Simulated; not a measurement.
# Optical spectrum of PbS (Galena), level by level

Aim: to see which settings the spectrum of PbS (Galena) depends on, and what each costs. The cell comes from an older database entry, whose edges can differ from later determinations, mostly by under a per cent.

Calculated with an electronic-structure code; DFT, PBE, plane-wave PAW, default files, scalar-relativistic, independent-particle optical response without local fields.

The database entry behind the starting cell differs from later determinations by our own check (about 0.1 % short), so it need not match the best structure at ambient conditions.

In doubt: masses and optical values from hybrid runs of this build are listed as unsure, which bears on optical spectra.

### Step 1. Set-up

It takes space group Fm-3m (No. 225, cubic). The conventional cell has a = 5.931 Å, b = 5.931 Å, c = 5.931 Å, α = 90.00°, β = 90.00°, γ = 90.00°. Pb has 6 S at 2.97 Å nearest. S has 6 Pb at 2.97 Å nearest. Farther neighbours and most contacts between anions are not listed.

### Step 2. Spectrum

The spectrum is a sum over vertical transitions between filled and empty bands at the fixed density, so many empty bands are needed.

input.yaml

```yaml
crystal:
  lattice:
    - [0.0, 2.96575, 2.96575]
    - [2.96575, 0.0, 2.96575]
    - [2.96575, 2.96575, 0.0]
  atoms:
    - { symbol: Pb, position: [0.0, 0.0, 0.0] }
    - { symbol: S, position: [0.5, 0.5, 0.5] }
kpoints:
  mp_grid: { grid: [7, 7, 7] }
scf:
  occupations: { method: fixed }
hamiltonian:
  xc: pbe
  pseudopotentials: { kind: paw }
output:
  optics:
    e_range: [0, 20]
    de: 0.05
    sigma: 0.1
    nscf_kmesh: { grid: [8, 8, 8] }
    bands: { spectra_wanted_up_to: 20 }
```

Launch:

```console
dft run input.yaml --threads 4 --pin off --max-ram 8192MiB --backend cpu --events-out ev --progress --plain --runs-dir out
```

Numbers of over 12 decimals in the logs are rounded to 6 here.

The program printed:

```text
[...]
Crystal: 2 atoms, lattice volume = 52.172 Å³
Basis set: ecut = 420 eV, 965 PW (Γ)
Bands: 14, of which v1, the nominal top of the filled ones, is band 10 counted from 1 (9 counted from 0)
[...]
Space group: Fm-3m (ITA 225), of the structure as read, at distance tolerance 3.7e-5 Å
k-points: 20 of 343
[...]
preconditioner: auto → none  [insulator: Δε(μ)=0.954 eV  Ē_g=15.460 eV  n_scr=14 (ndim 8)  ℏωp=23.0 eV  f_vac=0.000  ε∞_Penn≈3.2]
[...]
SCF 1 converged in 10 iterations: F = -12809.559464 eV  dr2 = 1.63e-15
[...]
SCF converged after 10 iterations
Free energy (F): -12809.559464 eV
[...]
Fermi energy:    8.192813 eV
[...]
(head of the table of spectra)
# eps_inf(xx yy zz) = 17.867092 17.867092 17.867092
# eps_inf_bands = all
# eps_inf_summed_bands(xx yy zz) = 17.799010 17.799010 17.799010
# eps_inf_completed(xx yy zz) = 17.867092 17.867092 17.867092
# k_sum = mesh_cells
# eps2_relative_error = 0.0080
# eps_inf_relative_error = 0.0037
# f_sum_n_eff(xx yy zz) = 16.981882 16.981882 16.981882 of n_electrons = 20.000000
# f_sum_n_eff_momentum_only(xx yy zz) = 13.458716 13.458716 13.458716
# n_bands = 35
# n_bands_set_by = photon_energy
# valid_up_to_ev = 25.392964
# evaluated_top_ev = 48.300000
# all_electron_strengths = true
# band_completion = completed
# lanczos_steps = 7
# wanted_up_to_ev = 20.000000
# change_inside_cells = 0.0008 (estimated)
```

Run time: 3.7 s. Hardware: 4 threads of Intel Xeon Platinum 8488C (Sapphire Rapids), shared host; peak memory 0.68 GiB; 13 s of CPU time.

This step gave:

| Quantity | Value |
| --- | --- |
| electronic dielectric constant ε∞, mean over x, y and z (by symmetry where fewer were run) | 17.87 |
| absorption onset, first axis (α over 10⁴ cm⁻¹, or the direct gap if that lies higher) | 0.5674 eV |
| main peak of Im epsilon, first axis | 3.023 eV |
| centre of weight of the strongest loss peak in the window | 15.43 eV |
| photocurrent from vertical transitions in a film 500 nm thick on a perfect mirror (two passes), AM1.5G, no front reflection, all carriers collected | 62.86 mA/cm² |
| least direct gap on the mesh | 0.3578 eV |
| bands summed | 35 |
| spectra valid up to | 25.39 eV |
| program's estimate of the k-sum error in Im epsilon | 0.8 % |
| electrons in the f-sum | 16.98 |

Table of Im ε, any direction by photon energy; read off at these points:

photon energy (eV), Im ε, any direction and a bar:
```
      0.0        0.0 
      0.5        1.3 #
      1.0        2.8 ##
      1.5        5.5 ####
      2.0       10.8 #########
      2.5       22.5 ##################
      3.0       37.6 ##############################
      3.5       19.2 ###############
      4.0       12.6 ##########
      4.5        8.3 #######
      5.0        5.4 ####
      5.5        4.0 ###
      6.0        3.0 ##
      6.5        2.6 ##
      7.0        3.3 ###
      7.5        2.7 ##
      8.0        2.5 ##
      8.5        4.3 ###
      9.0        2.8 ##
      9.5        2.8 ##
     10.0        2.4 ##
     10.5        2.0 ##
     11.0        1.8 #
     11.5        1.7 #
     12.0        1.5 #
     12.5        1.2 #
     13.0        0.8 #
     13.5        0.6 
     14.0        0.5 
     14.5        0.4 
     15.0        0.4 
     15.5        0.4 
     16.0        0.3 
     16.5        0.3 
     17.0        0.2 
     17.5        0.3 
     18.0        0.4 
     18.5        0.5 
     19.0        0.7 #
     19.5        0.6 
     20.0        0.5
```

The Im ε, any direction has its highest peak at 3 eV. 

### Step 3. Base functional on a coarse mesh, 7×7×7

A hybrid is affordable only on a coarse mesh and without interpolation, so the base functional is run as a yardstick in that way too.

input.yaml, the sections that differ from step 2:

```yaml
kpoints:
  mp_grid: { grid: [5, 5, 5] }
scf:
  occupations: { method: fixed }
  n_extra_bands: 12
output:
  optics:
    e_range: [0, 12]
    de: 0.05
    sigma: 0.2
    nscf_kmesh: { grid: [7, 7, 7] }
    kdotp_interpolation: "off"
    bands: scf
# crystal, hamiltonian: as in step 2
```

The program printed:

```text
[...]
Crystal: 2 atoms, lattice volume = 52.172 Å³
Basis set: ecut = 420 eV, 965 PW (Γ)
Bands: 22, of which v1, the nominal top of the filled ones, is band 10 counted from 1 (9 counted from 0)
[...]
k-points: 10 of 125
[...]
SCF 1 converged in 10 iterations: F = -12809.570376 eV  dr2 = 2.40e-14
[...]
SCF converged after 10 iterations
Free energy (F): -12809.570376 eV
[...]
Fermi energy:    8.046125 eV
[...]
(head of the table of spectra)
# eps_inf(xx yy zz) = 15.934168 15.934168 15.934168
# eps_inf_bands = summed_by_request
# eps_inf_summed_bands(xx yy zz) = 15.934168 15.934168 15.934168
# k_sum = mesh_points (output.optics.kdotp_interpolation: off)
# eps_inf_relative_error = 0.1427
# f_sum_n_eff(xx yy zz) = 11.731854 11.731854 11.731854 of n_electrons = 20.000000
# f_sum_n_eff_momentum_only(xx yy zz) = 10.877261 10.877261 10.877261
# n_bands = 22
# valid_up_to_ev = 15.611289
# evaluated_top_ev = 37.850000
# all_electron_strengths = true
```

It took 1.1 s on 4 threads; peak memory 0.38 GiB; 2.9 s of CPU time.

Numbers from this step:

| Quantity | Value |
| --- | --- |
| electronic dielectric constant ε∞, mean over x, y and z (by symmetry where fewer were run) | 15.93 |
| least direct gap on the mesh | 0.9518 eV |
| bands summed | 22 |
| spectra valid up to | 15.61 eV |
| electrons in the f-sum | 11.73 |

The sum runs over mesh points 0.26 Å⁻¹ apart with no interpolation, so peaks are partly noise of the mesh and static values carry its error.

The runs together. Table of Im ε by photon energy; read off at these points:

| photon energy (eV) | base run | base functional on a coarse mesh, 7×7×7 |
| --- | --- | --- |
| 0.00 | 0 | 0 |
| 0.50 | 1.33 | 0.00190 |
| 1.00 | 2.75 | 0.296 |
| 1.50 | 5.49 | 9.73 |
| 1.65 | 6.87 | 17.3 |
| 2.00 | 10.8 | 2.12 |
| 2.50 | 22.5 | 10.5 |
| 2.90 | 35.7 | 67.5 |
| 3.00 | 37.6 | 56.3 |
| 3.50 | 19.2 | 13.7 |
| 4.00 | 12.6 | 18.6 |
| 4.50 | 8.28 | 6.61 |
| 5.00 | 5.37 | 5.87 |
| 5.50 | 4.01 | 5.67 |
| 6.00 | 3.03 | 1.97 |
| 6.50 | 2.63 | 2.77 |
| 7.00 | 3.26 | 2.98 |
| 7.50 | 2.65 | 2.79 |
| 8.00 | 2.51 | 3.73 |
| 8.50 | 4.27 | 4.18 |
| 9.00 | 2.75 | 2.17 |
| 9.50 | 2.79 | 2.02 |
| 10.00 | 2.39 | 3.38 |
| 10.50 | 2.05 | 1.69 |
| 11.00 | 1.83 | 1.82 |
| 11.50 | 1.69 | 1.85 |
| 12.00 | 1.48 | 1.61 |
| 12.50 | 1.21 | - |
| 13.00 | 0.837 | - |
| 13.50 | 0.580 | - |
| 14.00 | 0.515 | - |
| 14.50 | 0.431 | - |
| 15.00 | 0.388 | - |
| 15.50 | 0.365 | - |
| 16.00 | 0.322 | - |
| 16.50 | 0.276 | - |
| 17.00 | 0.238 | - |
| 17.50 | 0.266 | - |
| 18.00 | 0.405 | - |
| 18.50 | 0.547 | - |
| 19.00 | 0.667 | - |
| 19.50 | 0.599 | - |
| 20.00 | 0.514 | - |

ε∞ goes from 17.9 to 15.9 and the least direct gap goes from 0.358 to 0.952 eV, in 30 % of the base run's time. The lines are 0.2 eV wide here and 0.1 eV there, which moves peaks by itself. This run lacks the estimate for the higher bands; the summed bands alone gave 17.8 in the other.

### Step 4. Hybrid HSE06

With a share of exact exchange the empty bands move up; the electron-hole attraction is still left out at this level.

This step: DFT, HSE06, plane-wave PAW, default files, scalar-relativistic, independent-particle optical response without local fields.

Edit input.yaml of step 3 so:

```diff
@@ -14,3 +14,3 @@
 hamiltonian:
-  xc: pbe
+  xc: hse06
   pseudopotentials: { kind: paw }
@@ -22,3 +22,2 @@
     nscf_kmesh: { grid: [7, 7, 7] }
-    kdotp_interpolation: "off"
     bands: scf
```

The program printed:

```text
[...]
Crystal: 2 atoms, lattice volume = 52.172 Å³
Basis set: ecut = 420 eV, 965 PW (Γ)
Bands: 22, of which v1, the nominal top of the filled ones, is band 10 counted from 1 (9 counted from 0)
[...]
k-points: 10 of 125
[...]
SCF 3 converged in 6 iterations: F = -12813.694641 eV  dr2 = 2.99e-13
[...]
SCF 4 converged in 2 iterations: F = -12813.694641 eV  dr2 = 3.56e-12
[...]
Free energy (F): -12813.694641 eV
[...]
Fermi energy:    7.798436 eV
[...]
(head of the table of spectra)
# eps_inf(xx yy zz) = 11.988675 11.988675 11.988675
# eps_inf_bands = summed_by_request
# eps_inf_summed_bands(xx yy zz) = 11.988675 11.988675 11.988675
# k_sum = mesh_points (a hybrid's exchange is known at the k-points alone)
# f_sum_n_eff(xx yy zz) = 13.150752 13.150752 13.150752 of n_electrons = 20.000000
# f_sum_n_eff_momentum_only(xx yy zz) = 9.647186 9.647186 9.647186
# n_bands = 22
# valid_up_to_ev = 10.796233
# loss_band_truncation_warned_of = loss_summed_bands_xx loss_summed_bands_yy loss_summed_bands_zz
# evaluated_top_ev = 40.900000
# all_electron_strengths = true
```

It took 3.5 min on 4 threads; peak memory 1.3 GiB; 13 min of CPU time.

Numbers from this step:

| Quantity | Value |
| --- | --- |
| electronic dielectric constant ε∞, mean over x, y and z (by symmetry where fewer were run) | 11.99 |
| least direct gap on the mesh | 1.306 eV |
| spectra valid up to | 10.80 eV |
| electrons in the f-sum | 13.15 |

The sum runs over mesh points 0.26 Å⁻¹ apart with no interpolation, so peaks are partly noise of the mesh and static values carry its error.

The runs together. Im ε against photon energy; read off at these points:

| photon energy (eV) | yardstick | hybrid HSE06 |
| --- | --- | --- |
| 0.50 | 0.00190 | 0 |
| 1.00 | 0.296 | 0.0838 |
| 1.50 | 9.73 | 0.337 |
| 1.65 | 17.3 | 0.0505 |
| 2.00 | 2.12 | 4.44 |
| 2.50 | 10.5 | 2.95 |
| 2.90 | 67.5 | 6.88 |
| 3.00 | 56.3 | 4.12 |
| 3.50 | 13.7 | 42.3 |
| 3.60 | 12.4 | 50.4 |
| 4.00 | 18.6 | 13.1 |
| 4.50 | 6.61 | 8.86 |
| 5.00 | 5.87 | 12.9 |
| 5.50 | 5.67 | 6.04 |
| 6.00 | 1.97 | 3.40 |
| 6.50 | 2.77 | 5.89 |
| 7.00 | 2.98 | 1.85 |
| 7.50 | 2.79 | 2.67 |
| 8.00 | 3.73 | 3.08 |
| 8.50 | 4.18 | 3.19 |
| 9.00 | 2.17 | 3.48 |
| 9.50 | 2.02 | 4.09 |
| 10.00 | 3.38 | 2.04 |
| 10.50 | 1.69 | 2.96 |
| 11.00 | 1.82 | - |
| 11.50 | 1.85 | - |
| 12.00 | 1.61 | - |

Against “base functional on a coarse mesh, 7×7×7”: ε∞ goes from 15.9 to 12.0 and the least direct gap goes from 0.952 to 1.31 eV, at 191 times that run's time.

### Step 5. Functional LDA

Another local or semilocal functional on the same cell shows how much of the result is the choice of functional.

This step: DFT, LDA, plane-wave PAW, default files, scalar-relativistic, independent-particle optical response without local fields.

input.yaml

```yaml
crystal:
  lattice:
    - [0.0, 2.96575, 2.96575]
    - [2.96575, 0.0, 2.96575]
    - [2.96575, 2.96575, 0.0]
  atoms:
    - { symbol: Pb, position: [0.0, 0.0, 0.0] }
    - { symbol: S, position: [0.5, 0.5, 0.5] }
kpoints:
  mp_grid: { grid: [7, 7, 7] }
scf:
  occupations: { method: fixed }
hamiltonian:
  xc: lda
  pseudopotentials: { kind: paw }
output:
  optics:
    e_range: [0, 20]
    de: 0.05
    sigma: 0.1
    nscf_kmesh: { grid: [8, 8, 8] }
    bands: { spectra_wanted_up_to: 20 }
```

The program printed:

```text
[...]
Crystal: 2 atoms, lattice volume = 52.172 Å³
Basis set: ecut = 420 eV, 965 PW (Γ)
Bands: 14, of which v1, the nominal top of the filled ones, is band 10 counted from 1 (9 counted from 0)
[...]
k-points: 20 of 343
[...]
SCF 1 converged in 8 iterations: F = -12472.938450 eV  dr2 = 1.61e-12
[...]
SCF converged after 8 iterations
Free energy (F): -12472.938450 eV
[...]
Fermi energy:    7.823450 eV
[...]
(head of the table of spectra)
# eps_inf(xx yy zz) = 20.722902 20.722902 20.722902
# eps_inf_bands = all
# eps_inf_summed_bands(xx yy zz) = 20.654531 20.654531 20.654531
# eps_inf_completed(xx yy zz) = 20.722902 20.722902 20.722902
# k_sum = mesh_cells
# eps2_relative_error = 0.0034
# eps_inf_relative_error = 0.0037
# f_sum_n_eff(xx yy zz) = 16.955228 16.955228 16.955228 of n_electrons = 20.000000
# f_sum_n_eff_momentum_only(xx yy zz) = 13.495317 13.495317 13.495317
# n_bands = 35
# n_bands_set_by = photon_energy
# valid_up_to_ev = 25.272503
# evaluated_top_ev = 48.100000
# all_electron_strengths = true
# band_completion = completed
# lanczos_steps = 7
# wanted_up_to_ev = 20.000000
# change_inside_cells = 0.0007 (estimated)
```

Wall time 6.2 s (4 threads); peak memory 0.67 GiB; 22 s of CPU time.

This step gave:

```
electronic dielectric constant ε∞, mean over x, y and z (by symmetry where fewer were run)                                                          : 20.72
absorption onset, first axis (α over 10⁴ cm⁻¹, or the direct gap if that lies higher)                                                               : 0.4365 eV
main peak of Im epsilon, first axis                                                                                                                 : 2.864 eV
centre of weight of the strongest loss peak in the window                                                                                           : 15.30 eV
photocurrent from vertical transitions in a film 500 nm thick on a perfect mirror (two passes), AM1.5G, no front reflection, all carriers collected : 65.69 mA/cm²
least direct gap on the mesh                                                                                                                        : 0.2316 eV
bands summed                                                                                                                                        : 35
spectra valid up to                                                                                                                                 : 25.27 eV
program's estimate of the k-sum error in Im epsilon                                                                                                 : 0.34 %
electrons in the f-sum                                                                                                                              : 16.96
```

The Im ε has structure finer than the step of the table below, so its rows give means over 1 eV, whole bins alone (the curve runs from 0 to 20 eV). Peaks (eV: height): base run 3.0: 37.6; functional LDA 2.9: 40.9.

The runs together. Im ε against photon energy; means over each step:

| photon energy (eV) | base run | functional LDA |
| --- | --- | --- |
| 1 | 2.98 | 4.30 |
| 2 | 12.1 | 16.2 |
| 3 | 30.2 | 31.1 |
| 4 | 12.7 | 11.6 |
| 5 | 5.62 | 5.06 |
| 6 | 3.17 | 2.98 |
| 7 | 3.22 | 3.19 |
| 8 | 2.65 | 2.96 |
| 9 | 3.21 | 2.93 |
| 10 | 2.32 | 2.24 |
| 11 | 1.87 | 1.80 |
| 12 | 1.46 | 1.40 |
| 13 | 0.897 | 0.875 |
| 14 | 0.516 | 0.497 |
| 15 | 0.389 | 0.376 |
| 16 | 0.313 | 0.310 |
| 17 | 0.246 | 0.263 |
| 18 | 0.407 | 0.476 |
| 19 | 0.629 | 0.637 |

ε∞ goes from 17.9 to 20.7, the least direct gap goes from 0.358 to 0.232 eV, the onset goes from 0.567 to 0.437 eV and the main peak goes from 3.02 to 2.86 eV, at 1.7 times the base run's time.

### Step 6. Functional r2SCAN

r2SCAN is a meta-GGA; through the kinetic-energy density it tends to open gaps somewhat over a GGA.

This step: DFT, r2SCAN, plane-wave PAW, default files, scalar-relativistic, independent-particle optical response without local fields.

Edit input.yaml of step 5 so:

```diff
@@ -13,3 +13,3 @@
 hamiltonian:
-  xc: lda
+  xc: r2scan
   pseudopotentials: { kind: paw }
```

The program printed:

```text
[...]
Crystal: 2 atoms, lattice volume = 52.172 Å³
Basis set: ecut = 500 eV, 1363 PW (Γ), exchange–correlation on 128×128×128 points (64 copies of the dense FFT grid, shifted against one another)
Bands: 14, of which v1, the nominal top of the filled ones, is band 10 counted from 1 (9 counted from 0)
[...]
k-points: 20 of 343
[...]
SCF 1 converged in 8 iterations: F = -12827.998931 eV  dr2 = 7.78e-12
[...]
SCF converged after 8 iterations
Free energy (F): -12827.998931 eV
[...]
Fermi energy:    8.120533 eV
[...]
(head of the table of spectra)
# eps_inf(xx yy zz) = 14.490087 14.490087 14.490087
# eps_inf_bands = all
# eps_inf_summed_bands(xx yy zz) = 14.425536 14.425536 14.425536
# eps_inf_completed(xx yy zz) = 14.490087 14.490087 14.490087
# k_sum = mesh_cells
# eps2_relative_error = 0.0009
# eps_inf_relative_error = 0.0037
# f_sum_n_eff(xx yy zz) = 17.801508 17.801508 17.801508 of n_electrons = 20.000000
# f_sum_n_eff_momentum_only(xx yy zz) = 12.825693 12.825693 12.825693
# n_bands = 35
# n_bands_set_by = photon_energy
# valid_up_to_ev = 26.579812
# evaluated_top_ev = 50.200000
# all_electron_strengths = true
# band_completion = completed
# lanczos_steps = 8
# wanted_up_to_ev = 20.000000
# change_inside_cells = 0.0008 (estimated)
```

It took 8.8 s on 4 threads; peak memory 0.81 GiB; 33 s of CPU time.

Read-outs, printed or worked out from the files:

| Property | Result |
| --- | --- |
| electronic dielectric constant ε∞, mean over x, y and z (by symmetry where fewer were run) | 14.49 |
| absorption onset, first axis (α over 10⁴ cm⁻¹, or the direct gap if that lies higher) | 0.8390 eV |
| main peak of Im epsilon, first axis | 3.409 eV |
| centre of weight of the strongest loss peak in the window | 16.05 eV |
| photocurrent from vertical transitions in a film 500 nm thick on a perfect mirror (two passes), AM1.5G, no front reflection, all carriers collected | 54.59 mA/cm² |
| least direct gap on the mesh | 0.6107 eV |
| spectra valid up to | 26.58 eV |
| program's estimate of the k-sum error in Im epsilon | 0.09 % |
| electrons in the f-sum | 17.80 |

The Im ε has structure finer than the step of the table below, so its rows give means over 1 eV, whole bins alone (the curve runs from 0 to 20 eV). Peaks (eV: height): base run 3.0: 37.6; functional r2SCAN 3.4: 32.3.

The runs together. Table of Im ε by photon energy; means over each step:

| photon energy (eV) | base run | functional r2SCAN |
| --- | --- | --- |
| 1 | 2.98 | 1.30 |
| 2 | 12.1 | 6.71 |
| 3 | 30.2 | 24.1 |
| 4 | 12.7 | 17.2 |
| 5 | 5.62 | 7.41 |
| 6 | 3.17 | 3.72 |
| 7 | 3.22 | 2.68 |
| 8 | 2.65 | 2.84 |
| 9 | 3.21 | 3.12 |
| 10 | 2.32 | 2.60 |
| 11 | 1.87 | 2.10 |
| 12 | 1.46 | 1.64 |
| 13 | 0.897 | 1.30 |
| 14 | 0.516 | 0.642 |
| 15 | 0.389 | 0.473 |
| 16 | 0.313 | 0.382 |
| 17 | 0.246 | 0.293 |
| 18 | 0.407 | 0.238 |
| 19 | 0.629 | 0.421 |

ε∞ goes from 17.9 to 14.5, the least direct gap goes from 0.358 to 0.611 eV, the onset goes from 0.567 to 0.839 eV and the main peak goes from 3.02 to 3.41 eV, at 2.4 times the base run's time.

(Part 1 of 2 ends here.)

[Logs are printed without paths, hosts, clocks, repeated set-up lines and the standing remarks that a program may print on its own settings, such as how far it seeks lower states.]

[Hosts, paths, dates, database ids (printed as entryN), source tags and the programs' standing remarks are cut or masked in the printed files.]
